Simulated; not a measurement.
## LiC: band edges against volume

Wanted: the band edges of LiC over a range of volumes.

Calculated with an electronic-structure code; DFT PBEsol, scalar-relativistic, plane waves, PAW.

Most raw output is cut from this account.

### 1. The structure

The structure is orthorhombic, space group Immm (No. 71). The conventional cell has a = 3.652 Å, b = 4.831 Å, c = 5.434 Å, α = 90.00°, β = 90.00°, γ = 90.00°. Nearest to Li lie 6 C at 2.21 to 2.40 Å. Nearest to C lie 1 C at 1.23 Å and 6 Li at 2.21 to 2.40 Å. Farther neighbours are not listed.

### 2. Run at the given cell

The cell keeps its given size, so that the results do not carry the functional's error in volume. The ions relax in it.

The input, input.yaml:

```yaml
crystal:
  lattice:
    - [-1.826, 2.4156, 2.7172]
    - [1.826, -2.4156, 2.7172]
    - [1.826, 2.4156, -2.7172]
  atoms:
    - { symbol: Li, position: [0.736, 0.236, 0.5] }
    - { symbol: Li, position: [0.264, 0.764, 0.5] }
    - { symbol: C, position: [0.1269, 0.0, 0.1269] }
    - { symbol: C, position: [0.8731, 0.0, 0.8731] }
kpoints:
  mp_grid: { grid: [8, 8, 8] }
hamiltonian:
  xc: pbesol
scf:
  occupations: { method: gaussian, width: 0.02 }
output:
  forces: true
  stress: true
  eigenvalues: true
  populations: true
relax:
  adjacent_minimum: "off"
  f_tol: 0.001
  max_steps: 60
```

Run with:

```
dft run input.yaml --threads 4 --pin off --max-ram 8192MiB --backend cpu --events-out ev --progress --plain --runs-dir out
```

It took 3.6 s on 4 threads of Arm Neoverse V2, shared host; peak memory 0.36 GiB; 13 s of CPU time.

Relaxation path:

```csv
step,energy less that of the first step (eV),largest force component (eV/Å)
1,0.0000,2.7403
2,-0.0423,0.3487
3,-0.0431,0.0235
4,-0.0431,0.0007
5,-0.0431,0.0007
```

The run keeps the 8 symmetry operations that it works with, so distortions that break them were not tested.

The atoms that moved most (Å):

```csv
atom,dx,dy,dz,length
C3,0.000,0.016,0.000,0.016
C4,0.000,-0.016,0.000,0.016
Li1,0.000,0.000,0.012,0.012
Li2,0.000,0.000,-0.012,0.012
```

Final coordinates:

```cif
data_structure
_symmetry_space_group_name_H-M 'P 1'
_symmetry_Int_Tables_number 1
_cell_length_a 4.0685
_cell_length_b 4.0685
_cell_length_c 4.0685
_cell_angle_alpha 126.665
_cell_angle_beta 107.155
_cell_angle_gamma 96.195
_cell_volume 47.94
loop_
_atom_site_label
_atom_site_type_symbol
_atom_site_fract_x
_atom_site_fract_y
_atom_site_fract_z
_atom_site_occupancy
Li1 Li 0.73828 0.23828 0.50000 1
Li2 Li 0.26172 0.76172 0.50000 1
C3 C 0.13022 0.00000 0.13022 1
C4 C 0.86978 0.00000 0.86978 1
```

This step gave:

```yaml
free_energy: -899.1020 eV
pressure: -1.850 GPa
energy_per_atom: -224.7755 eV
volume_per_atom: 11.99 Å³
vbm_k: 0.25, 0.25, 0.25
cbm_k: 0, 0, 0
gap_on_the_ground_state_mesh: 3.239 eV
direct_gap_on_the_ground_state_mesh: 3.554 eV
```

The relaxation ends 11 meV an atom lower, with a largest force component of 7.3e-4 eV/Å.

### 3. Another volume, V/V0 1.06

Only what the input leaves free is relaxed, among it some of the cell's degrees of freedom.

The next volume of the series.

The cell differs from the one that the last finished run ended in (a 4.068 → 4.148 Å, b 4.068 → 4.148 Å, c 4.068 → 4.148 Å).

The input, input.yaml:

```yaml
crystal:
  lattice:
    - [-1.8618130137, 2.4629767338, 2.7704919611]
    - [1.8618130137, -2.4629767338, 2.7704919611]
    - [1.8618130137, 2.4629767338, -2.7704919611]
  atoms:
    - { symbol: Li, position: [0.738279327, 0.238279327, 0.5] }
    - { symbol: Li, position: [0.261720673, 0.761720673, 0.5] }
    - { symbol: C, position: [0.1302225064, 0.0, 0.1302225064] }
    - { symbol: C, position: [0.8697774936, 0.0, 0.8697774936] }
kpoints:
  mp_grid: { grid: [8, 8, 8] }
hamiltonian:
  xc: pbesol
scf:
  occupations: { method: gaussian, width: 0.02 }
output:
  forces: true
  stress: true
  eigenvalues: true
relax:
  adjacent_minimum: "off"
  f_tol: 0.001
  max_steps: 60
  cell: { stress_tol: 0.02, fix: [volume] }
```

The job ended after 6.9 s (4 threads; peak memory 0.36 GiB; 25 s of CPU time).

Relaxation path:

```csv
step,energy less that of the first step (eV),largest force component (eV/Å),pressure (GPa),volume (Å³)
1,0.0000,1.5893,-5.75,50.82
2,-0.0183,0.2747,-4.09,50.82
3,-0.0189,0.0267,-3.70,50.82
4,-0.0189,0.0056,-3.72,50.82
5,-0.0189,0.0021,-3.72,50.82
6,-0.0189,0.0000,-3.72,50.82
7*,-0.0190,0.0004,-3.71,50.82
8,-0.0190,0.0001,-3.71,50.82
9*,-0.0190,0.0000,-3.71,50.82
```

Relaxation steps marked * repeat the geometry before them on a plane-wave basis chosen anew for their cell, so energy and pressure can jump there.

Forces are held to the 8 operations that the run works with; a distortion that breaks them can't arise in this run.

```csv
"conventional cell, symmetrised",before,after,change
a (Å),3.724,3.752,+0.8 %
b (Å),4.926,4.906,-0.4 %
c (Å),5.541,5.522,-0.3 %
volume (Å³/atom),12.70,12.70,-0.0 %
```

Final coordinates:

```xyz
4
Lattice="-1.8759 2.4529 2.7610 1.8759 -2.4529 2.7610 1.8759 2.4529 -2.7610" Properties=species:S:1:pos:R:3 pbc="T T T"
Li    0.0000    2.4529    1.3120
Li    1.8759    0.0000    1.4490
C     0.0000    0.6302    0.0000
C     0.0000    4.2756    0.0000
```

The relaxation ends with a largest force component of 3.0e-5 eV/Å.

### 4. Band mesh and path, V/V0 1.06

Transport needs the bands over the whole zone. They are solved at fixed density on 12×12×12 points, with empty bands.

The input, input.yaml:

```yaml
crystal:
  lattice:
    - [-1.8758839939, 2.4529137421, 2.7609911288]
    - [1.8758839939, -2.4529137421, 2.7609911288]
    - [1.8758839939, 2.4529137421, -2.7609911288]
  atoms:
    - { symbol: Li, position: [0.7375890433, 0.2375890433, 0.5] }
    - { symbol: Li, position: [0.2624109567, 0.7624109567, 0.5] }
    - { symbol: C, position: [0.1284674941, 0.0, 0.1284674941] }
    - { symbol: C, position: [0.8715325059, 0.0, 0.8715325059] }
kpoints:
  mp_grid: { grid: [8, 8, 8] }
  band_path:
    path:
      - [[0.0, 0.0, 0.0], [0.5, 0.5, -0.5], [0.36540429, 0.63459571, -0.36540429]]
      - [[-0.36540429, 0.36540429, 0.36540429], [0.0, 0.0, 0.0], [0.44732156, -0.44732156, 0.44732156]]
      - [[0.55267844, 0.44732156, -0.44732156], [0.5, 0.5, -0.5]]
      - [[0.0, 0.0, 0.0], [0.0, 0.5, 0.0], [0.25, 0.25, 0.25], [0.5, 0.0, 0.0], [0.0, 0.0, 0.0], [0.0, 0.0, 0.5], [0.25, 0.25, 0.25]]
    npoints: 8
hamiltonian:
  xc: pbesol
scf:
  occupations: { method: gaussian, width: 0.01 }
  n_extra_bands: 10
output:
  eigenvalues: true
  boltztrap: { nscf_kmesh: [12, 12, 12] }
checkpoint:
  read: start.run
  write: ck
  compress: false
  write_wavefunctions: false
  write_every: 100000
```

Wall time 2.4 s (4 threads); peak memory 0.34 GiB.

Numbers from this step:

```
free energy : -899.0512 eV
```

Electronic bands along the path, in eV, zero at the Fermi level of the run; v1 is the highest filled band, c1 the lowest empty one:

```csv
point,v4,v3,v2,v1,c1,c2,c3,c4
Γ,-3.92,-3.48,-2.11,-2.03,1.69,4.65,5.41,7.64
halfway,-4.81,-3.83,-2.44,-2.00,3.47,5.18,5.90,7.13
X,-5.46,-3.71,-2.82,-2.50,5.07,5.76,5.82,7.13
halfway,-5.36,-3.66,-3.09,-2.42,5.16,5.29,5.56,7.33
F2,-5.09,-3.56,-3.49,-2.35,4.34,4.98,4.99,8.42
jump to Σ0,-5.09,-3.56,-3.49,-2.35,4.34,4.98,4.99,8.42
halfway,-4.13,-3.80,-2.66,-2.45,2.72,3.21,4.99,7.99
Γ,-3.92,-3.48,-2.11,-2.03,1.69,4.65,5.41,7.64
halfway,-5.35,-3.01,-2.31,-1.88,3.48,4.49,5.58,6.14
Y0,-5.48,-3.69,-2.79,-2.42,5.06,5.64,5.69,7.02
jump to U0,-5.48,-3.69,-2.79,-2.42,5.06,5.64,5.69,7.02
halfway,-5.46,-3.71,-2.81,-2.48,5.07,5.73,5.79,7.10
X,-5.46,-3.71,-2.82,-2.50,5.07,5.76,5.82,7.13
jump to Γ,-3.92,-3.48,-2.11,-2.03,1.69,4.65,5.41,7.64
halfway,-4.18,-3.78,-2.50,-2.25,2.23,4.21,5.77,7.47
R,-4.39,-4.29,-2.53,-2.51,1.90,5.48,6.09,6.69
halfway,-4.69,-4.10,-2.86,-2.07,2.12,4.49,6.95,7.62
W,-4.91,-3.72,-3.35,-1.69,2.34,4.03,7.44,8.49
halfway,-5.33,-3.17,-2.93,-1.82,3.05,3.80,7.34,8.05
S,-5.62,-2.66,-2.35,-2.11,3.61,4.27,6.33,6.47
halfway,-5.00,-2.74,-2.27,-2.20,2.71,4.49,5.87,6.86
Γ,-3.92,-3.48,-2.11,-2.03,1.69,4.65,5.41,7.64
halfway,-4.71,-3.06,-2.65,-2.16,2.69,3.00,6.36,7.71
T,-5.00,-3.56,-3.06,-1.86,1.73,3.67,8.16,8.24
halfway,-4.96,-3.64,-3.22,-1.76,2.02,3.85,7.76,8.37
W,-4.91,-3.72,-3.35,-1.69,2.34,4.03,7.44,8.49
```

On this path the gap is indirect, 3.38 eV, with the valence top at W and the conduction bottom at Γ. The least direct gap is 3.60 eV.

### 5. Effective masses, V/V0 1.06

Central differences along 13 directions give the curvature at each extremum. Two step lengths are used, which the caption names.

input.yaml, the sections that differ from step 4:

```yaml
kpoints:
  mp_grid: { grid: [8, 8, 8] }
output:
  eigenvalues: true
  eigenstates:
    kpoints:
      - [0.0, 0.0, 0.0]
      - [-0.00238845, 0.00238845, 0.00238845]
      - [0.003123147, -0.003123147, 0.003123147]
      - [0.003515403, 0.003515403, -0.003515403]
      - [0.000519509, -0.000519509, 0.003897287]
      - [-0.003897287, 0.003897287, -0.000519509]
      - [0.000796876, 0.004174654, -0.000796876]
      - [-0.004174654, -0.000796876, 0.004174654]
      [... 257 more points cut here ...]
# crystal, hamiltonian, scf, checkpoint: as in step 4
```

It took 2.2 s on 4 threads; peak memory 0.35 GiB.

This step gave:

```yaml
gap: 3.378 eV
least_direct_gap_at_the_extrema: 3.598 eV
```

Principal masses from central differences at 0.008 and 0.03 1/Å; none where several bands meet, where no mass tensor could be fitted or where the gap at the point is too small for a parabola. Band extrema:

```csv
band,point,k1,k2,k3,valleys in the zone,degeneracy,E - E_VBM (eV),direct gap there (eV),m1 (m_e),m2 (m_e),m3 (m_e),DOS mass of one valley (m_e),conductivity mass (m_e),non-parabolicity (1/eV)
conduction,Γ,0,0,0,1,1,3.378,3.716,0.491,0.534,1.3,0.699,0.642,-
conduction,T,0,0,-0.5,2,1,3.422,3.598,0.641,0.886,0.904,0.801,0.79,-
conduction,R,0,-0.5,0,2,1,3.592,4.417,0.476,1.43,1.71,1.05,0.887,-
valence,W,0.25,0.25,0.25,2,1,0,4.032,0.886,3.9,5.25,2.63,1.9,-
valence,"(0.16,-0.16,0.37)",0.1641,-0.1641,0.3696,4,1,-0.0638,4.826,0.89,3.99,5.35,2.67,1.92,-
```

Cartesian directions of the cell. Directional masses, by row:

```csv
band,point,branch from the edge,offset from the edge (eV),m along 100 (m_e),m along 010 (m_e),m along 001 (m_e),m along 110 (m_e),m along 101 (m_e),m along 011 (m_e),m along 111 (m_e)
conduction,Γ,1,0,1.3,0.491,0.535,0.715,0.756,0.511,0.641
conduction,T,1,0,0.658,0.849,0.902,0.827,0.765,0.877,0.85
conduction,R,1,0,0.728,1.43,0.763,0.965,1.71,0.997,1.6
valence,W,1,0,5.4,0.881,3.85,1.51,4.36,1.45,1.91
valence,"(0.16,-0.16,0.37)",1,0,3.98,0.892,5.61,1.57,4.4,1.51,2.02
```

At V/V0 = 1.06 the gap is 3.38 eV, from W to Γ.

### 6. Another volume, V/V0 1.03

The cell differs from the one that the last finished run ended in (a 4.142 → 4.109 Å, b 4.142 → 4.109 Å, c 4.142 → 4.109 Å, α 126.1 → 126.7°, β 107.4 → 107.2°, γ 96.4 → 96.2°).

The input, input.yaml:

```yaml
crystal:
  lattice:
    - [-1.8440803838, 2.4395183872, 2.74410472]
    - [1.8440803838, -2.4395183872, 2.74410472]
    - [1.8440803838, 2.4395183872, -2.74410472]
  atoms:
    - { symbol: Li, position: [0.738279327, 0.238279327, 0.5] }
    - { symbol: Li, position: [0.261720673, 0.761720673, 0.5] }
    - { symbol: C, position: [0.1302225064, 0.0, 0.1302225064] }
    - { symbol: C, position: [0.8697774936, 0.0, 0.8697774936] }
kpoints:
  mp_grid: { grid: [8, 8, 8] }
hamiltonian:
  xc: pbesol
scf:
  occupations: { method: gaussian, width: 0.02 }
output:
  forces: true
  stress: true
  eigenvalues: true
relax:
  adjacent_minimum: "off"
  f_tol: 0.001
  max_steps: 60
  cell: { stress_tol: 0.02, fix: [volume] }
```

The job ended after 4.5 s (4 threads; peak memory 0.37 GiB).

Relaxation path:

```csv
step,energy less that of the first step (eV),largest force component (eV/Å),pressure (GPa),volume (Å³)
1,0.0000,0.8317,-3.94,49.38
2,-0.0049,0.1303,-3.08,49.38
3,-0.0050,0.0063,-2.90,49.38
4,-0.0050,0.0022,-2.90,49.38
5,-0.0050,0.0002,-2.90,49.38
6*,-0.0050,0.0002,-2.90,49.38
```

Relaxation steps marked * repeat the geometry before them on a plane-wave basis chosen anew for their cell, so energy and pressure can jump there.

The run keeps the 8 symmetry operations that it works with, so distortions that break them were not tested.

```csv
"conventional cell, symmetrised",before,after,change
a (Å),3.688,3.702,+0.4 %
b (Å),4.879,4.880,+0.0 %
c (Å),5.488,5.466,-0.4 %
volume (Å³/atom),12.34,12.34,-0.0 %
```

The relaxed structure:

```cif
data_structure
_symmetry_space_group_name_H-M 'P 1'
_symmetry_Int_Tables_number 1
_cell_length_a 4.1048
_cell_length_b 4.1048
_cell_length_c 4.1048
_cell_angle_alpha 126.386
_cell_angle_beta 107.051
_cell_angle_gamma 96.521
_cell_volume 49.38
loop_
_atom_site_label
_atom_site_type_symbol
_atom_site_fract_x
_atom_site_fract_y
_atom_site_fract_z
_atom_site_occupancy
Li1 Li 0.73796 0.23796 0.50000 1
Li2 Li 0.26204 0.76204 0.50000 1
C3 C 0.12905 0.00000 0.12905 1
C4 C 0.87095 0.00000 0.87095 1
```

The relaxation ends with a largest force component of 2.2e-4 eV/Å.

### 7. Band mesh and path, V/V0 1.03

The input, input.yaml:

```yaml
crystal:
  lattice:
    - [-1.8512244533, 2.4401778693, 2.7327761724]
    - [1.8512244533, -2.4401778693, 2.7327761724]
    - [1.8512244533, 2.4401778693, -2.7327761724]
  atoms:
    - { symbol: Li, position: [0.7379606068, 0.2379606068, 0.5] }
    - { symbol: Li, position: [0.2620393932, 0.7620393932, 0.5] }
    - { symbol: C, position: [0.1290480241, 0.0, 0.1290480241] }
    - { symbol: C, position: [0.8709519759, 0.0, 0.8709519759] }
kpoints:
  mp_grid: { grid: [8, 8, 8] }
  band_path:
    path:
      - [[0.0, 0.0, 0.0], [0.5, 0.5, -0.5], [0.36472288, 0.63527712, -0.36472288]]
      - [[-0.36472288, 0.36472288, 0.36472288], [0.0, 0.0, 0.0], [0.449331, -0.449331, 0.449331]]
      - [[0.550669, 0.449331, -0.449331], [0.5, 0.5, -0.5]]
      - [[0.0, 0.0, 0.0], [0.0, 0.5, 0.0], [0.25, 0.25, 0.25], [0.5, 0.0, 0.0], [0.0, 0.0, 0.0], [0.0, 0.0, 0.5], [0.25, 0.25, 0.25]]
    npoints: 8
hamiltonian:
  xc: pbesol
scf:
  occupations: { method: gaussian, width: 0.01 }
  n_extra_bands: 10
output:
  eigenvalues: true
  boltztrap: { nscf_kmesh: [12, 12, 12] }
checkpoint:
  read: start.run
  write: ck
  compress: false
  write_wavefunctions: false
  write_every: 100000
```

It took 2.5 s on 4 threads; peak memory 0.34 GiB.

The electronic bands at the labelled points (eV, zero at the Fermi level of the run; v1 is the highest filled band, c1 the lowest empty one):

```csv
point,v4,v3,v2,v1,c1,c2,c3,c4
Γ,-3.87,-3.48,-2.08,-1.98,1.66,4.71,5.63,7.78
halfway,-4.82,-3.85,-2.41,-1.97,3.53,5.25,6.11,7.27
X,-5.50,-3.73,-2.80,-2.50,5.19,5.86,5.91,7.33
halfway,-5.40,-3.67,-3.09,-2.41,5.28,5.37,5.65,7.55
F2,-5.11,-3.59,-3.51,-2.33,4.37,5.05,5.09,8.70
jump to Σ0,-5.11,-3.59,-3.51,-2.33,4.37,5.05,5.09,8.70
halfway,-4.09,-3.82,-2.65,-2.44,2.72,3.21,5.12,8.21
Γ,-3.87,-3.48,-2.08,-1.98,1.66,4.71,5.63,7.78
halfway,-5.37,-3.02,-2.28,-1.85,3.54,4.57,5.69,6.39
Y0,-5.53,-3.71,-2.78,-2.42,5.19,5.75,5.79,7.24
jump to U0,-5.53,-3.71,-2.78,-2.42,5.19,5.75,5.79,7.24
halfway,-5.51,-3.73,-2.79,-2.48,5.19,5.83,5.88,7.30
X,-5.50,-3.73,-2.80,-2.50,5.19,5.86,5.91,7.33
jump to Γ,-3.87,-3.48,-2.08,-1.98,1.66,4.71,5.63,7.78
halfway,-4.15,-3.80,-2.48,-2.22,2.22,4.24,5.97,7.64
R,-4.37,-4.33,-2.53,-2.49,1.87,5.55,6.24,6.85
halfway,-4.67,-4.14,-2.87,-2.04,2.12,4.57,7.12,7.76
W,-4.89,-3.76,-3.38,-1.66,2.37,4.09,7.62,8.69
halfway,-5.34,-3.18,-2.92,-1.79,3.10,3.87,7.48,8.31
S,-5.65,-2.63,-2.32,-2.10,3.69,4.35,6.49,6.65
halfway,-5.01,-2.72,-2.25,-2.16,2.74,4.56,6.09,7.01
Γ,-3.87,-3.48,-2.08,-1.98,1.66,4.71,5.63,7.78
halfway,-4.70,-3.05,-2.64,-2.14,2.70,3.04,6.56,7.85
T,-5.00,-3.58,-3.07,-1.85,1.75,3.73,8.28,8.43
halfway,-4.95,-3.67,-3.24,-1.74,2.04,3.90,7.91,8.55
W,-4.89,-3.76,-3.38,-1.66,2.37,4.09,7.62,8.69
```

The path shows an indirect gap of 3.32 eV (valence top at W, conduction bottom at Γ). The least direct gap is 3.59 eV.

### 8. Curvature at the band edges, V/V0 1.03

input.yaml, the sections that differ from step 7:

```yaml
kpoints:
  mp_grid: { grid: [8, 8, 8] }
output:
  eigenvalues: true
  eigenstates:
    kpoints:
      - [0.0, 0.0, 0.0]
      - [-0.002357052, 0.002357052, 0.002357052]
      - [0.003106931, -0.003106931, 0.003106931]
      - [0.003479479, 0.003479479, -0.003479479]
      - [0.000530244, -0.000530244, 0.00386362]
      - [-0.00386362, 0.00386362, -0.000530244]
      - [0.000793675, 0.004127051, -0.000793675]
      - [-0.004127051, -0.000793675, 0.004127051]
      [... 257 more points cut here ...]
# crystal, hamiltonian, scf, checkpoint: as in step 7
```

Run time: 2.1 s. Hardware: 4 threads; peak memory 0.35 GiB; 7.7 s of CPU time.

At V/V0 = 1.03 the gap is 3.32 eV, from W to Γ, against 3.38 eV (W to Γ) at 1.06.

### 9. Another volume, V/V0 0.97

The cell differs from the one that the last finished run ended in (a 4.105 → 4.027 Å, b 4.105 → 4.027 Å, c 4.105 → 4.027 Å, α 126.4 → 126.7°, γ 96.5 → 96.2°).

The input, input.yaml:

```yaml
crystal:
  lattice:
    - [-1.8075542944, 2.3911983317, 2.6897516587]
    - [1.8075542944, -2.3911983317, 2.6897516587]
    - [1.8075542944, 2.3911983317, -2.6897516587]
  atoms:
    - { symbol: Li, position: [0.738279327, 0.238279327, 0.5] }
    - { symbol: Li, position: [0.261720673, 0.761720673, 0.5] }
    - { symbol: C, position: [0.1302225064, 0.0, 0.1302225064] }
    - { symbol: C, position: [0.8697774936, 0.0, 0.8697774936] }
kpoints:
  mp_grid: { grid: [8, 8, 8] }
hamiltonian:
  xc: pbesol
scf:
  occupations: { method: gaussian, width: 0.02 }
output:
  forces: true
  stress: true
  eigenvalues: true
  write_density: true
  write_potential: true
  elf: true
  volumetric_format: npy
relax:
  adjacent_minimum: "off"
  f_tol: 0.001
  max_steps: 60
  cell: { stress_tol: 0.02, fix: [volume] }
```

It took 4.8 s on 4 threads; peak memory 0.36 GiB; 17 s of CPU time.

The steps of the relaxation:

```csv
step,energy less that of the first step (eV),largest force component (eV/Å),pressure (GPa),volume (Å³)
1,0.0000,0.9144,0.55,46.50
2,-0.0070,0.1294,-0.64,46.50
3,-0.0073,0.0114,-0.84,46.50
4,-0.0073,0.0035,-0.84,46.50
5,-0.0073,0.0000,-0.84,46.50
6*,-0.0073,0.0009,-0.84,46.50
```

Relaxation steps marked * repeat the geometry before them on a plane-wave basis chosen anew for their cell, so energy and pressure can jump there.

Forces are held to the 8 operations that the run works with; a distortion that breaks them can't arise in this run.

```csv
"conventional cell, symmetrised",before,after,change
a (Å),3.615,3.606,-0.3 %
b (Å),4.782,4.824,+0.9 %
c (Å),5.380,5.347,-0.6 %
volume (Å³/atom),11.63,11.63,-0.0 %
```

The relaxed structure:

```xyz
4
Lattice="-1.8030 2.4120 2.6733 1.8030 -2.4120 2.6733 1.8030 2.4120 -2.6733" Properties=species:S:1:pos:R:3 pbc="T T T"
Li    0.0000    2.4120    1.2750
Li    1.8030    0.0000    1.3983
C     0.0000    0.6288    0.0000
C     0.0000    4.1952    0.0000
```

The relaxation ends with a largest force component of 8.7e-4 eV/Å.

(Continued in part 2 of 2.)

[Launcher and loader lines and one remark on files are left out of these logs.]

[Logs are printed without paths, hosts, clocks, repeated set-up lines and the standing remarks that a program may print on its own settings, such as how far it seeks lower states.]

[Hosts, paths, dates, database ids (printed as entryN), source tags and the programs' standing remarks are cut or masked in the printed files.]
